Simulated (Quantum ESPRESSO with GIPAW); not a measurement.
# 17O shielding of Li2O under strain

GIPAW runs (PBEsol, plane-wave PAW from pslibrary 1.0.0 recipes, cutoffs 55 and 330 Ry, one 4×6×4 mesh for all shielding runs; Quantum ESPRESSO with GIPAW, a patched development version; no spin-orbit coupling, no macroscopic shape term) on Li2O, space group Pnma before straining. The cell below is strained equally along all axes, and the atoms are relaxed in pw.x at each strain, zero included.

```
CELL_PARAMETERS angstrom
5.04457 0.00000 0.00000
0.00000 3.08088 0.00000
0.00000 0.00000 5.81652
ATOMIC_POSITIONS crystal
O 0.75375 0.25000 0.60032
O 0.74625 0.75000 0.10032
O 0.25375 0.25000 0.89968
O 0.24625 0.75000 0.39968
Li 0.98840 0.75000 0.84069
Li 0.85878 0.75000 0.42027
Li 0.64122 0.25000 0.92027
Li 0.51160 0.25000 0.34069
Li 0.48840 0.75000 0.65931
Li 0.35878 0.75000 0.07973
Li 0.14122 0.25000 0.57973
Li 0.01160 0.25000 0.15931
```

The cell is a computed entry of the Materials Project; it need not be the form that is stable at ambient conditions.

The bonds are those of O (atom 1; bound to Li9). One row is withheld.

```csv
strain (%),mean bond (Å),σ_iso O (ppm),σ_iso Li(1) (ppm),σ_iso Li(2) (ppm),span O (ppm)
-1.5,2.0393,200.25,76.609,75.284,6.7
-1.125,2.0473,?,?,?,?
-0.75,2.0554,197.69,76.815,75.561,7.6
0,2.0717,194.85,76.989,75.845,8.7
+0.375,2.0795,193.69,77.105,75.972,8.6
+0.75,2.0874,192.38,77.203,76.104,9.0
+1.5,2.1042,189.46,77.356,76.382,10.5
```

**Task.** Fit σ_iso of O against strain, judge whether a straight line is enough, and predict the withheld row at -1.125 %.

1. With n = 6: Σx = 0.375, Σy = 1168.32, Σx² = 5.7656, Σxy = 52.466.

2. Slope b = (nΣxy − ΣxΣy)/(nΣx² − (Σx)²) = -3.58 ppm per %, intercept a = (Σy − bΣx)/n = 194.94 ppm.

3. Residuals (run less line), in the order of the table: -0.06, +0.06, -0.09, +0.09, +0.12, -0.11 ppm. They show no clear bend at this precision, so the line is kept.

4. At -1.125 % (inside the fitted range) the line gives 198.97 ppm.

5. The run gives:

```csv
strain (%),mean bond (Å),σ_iso O (ppm),σ_iso Li(1) (ppm),σ_iso Li(2) (ppm),span O (ppm)
-1.125,2.0473,198.95,76.713,75.423,7.1
```

Prediction less run: the line misses by +0.02 ppm. Stretching by 1 % deshields O by about 3.6 ppm, or 1.7 ppm for 0.01 Å of mean bond length. The shift moves the opposite way, scaled by the slope of a reference line. Over the table σ of Li(1) goes from 76.61 to 77.36 ppm. Over the table σ of Li(2) goes from 75.28 to 76.38 ppm. Zero strain is the database's lattice with relaxed atoms, not this functional's rest cell, and neither cutoff nor mesh was tested for the slopes. The omitted shape term, common to all sites, changes with strain too. This build of gipaw.x prints that it is not audited and that its numbers are no references by themselves. The relaxations ran on cheaper settings and stop at small residual forces, which adds noise that small residuals can't be told from. 17O is quadrupolar, so a real line also moves with the field gradient, which is not computed here. pw.x warned of eigenvalues not converged in some cycles of these runs, which then met the threshold.

Measured cost of this study's runs, whether or not they are used above (PBEsol, Li2O, 12 atoms), on shared hosts:

| program | run | k-mesh | cutoff | hardware | runs | wall time |
| --- | --- | --- | --- | --- | --- | --- |
| Quantum ESPRESSO's pw.x | SCF | 4×6×4 | 55 Ry | 4 MPI ranks of Arm Neoverse V1 | 1 | 62 s |
| Quantum ESPRESSO's pw.x | relaxation of atoms | 3×5×3 | 50 Ry | 4 MPI ranks of Arm Neoverse V1 | 1 | 38 s |
| Quantum ESPRESSO's pw.x | SCF | 4×6×4 | 55 Ry | 4 MPI ranks of Intel Xeon 6975P-C (Granite Rapids) | 7 | 42 to 54 s each |
| Quantum ESPRESSO's gipaw.x | NMR shieldings | 4×6×4 | 55 Ry | 4 MPI ranks of Intel Xeon 6975P-C (Granite Rapids) | 7 | 6 to 6.4 min each |
| Quantum ESPRESSO's pw.x | relaxation of atoms | 4×6×4 | 50 Ry | 4 MPI ranks of Intel Xeon 6975P-C (Granite Rapids) | 6 | 49 s to 2.3 min each |

Each time is that of one step. Some steps read the files of earlier runs, which need not all be listed here.

[Banner, clock, file and message-heading lines were taken out of the pw.x and gipaw.x logs.]

[Logs are printed without paths, hosts, clocks, repeated set-up lines and the standing remarks that a program may print on its own settings, such as how far it seeks lower states.]

[Hosts, paths, dates, database ids (printed as entryN), source tags and the programs' standing remarks are cut or masked in the printed files.]

[This study's Quantum ESPRESSO runs used a patched development version (8.0dev).]
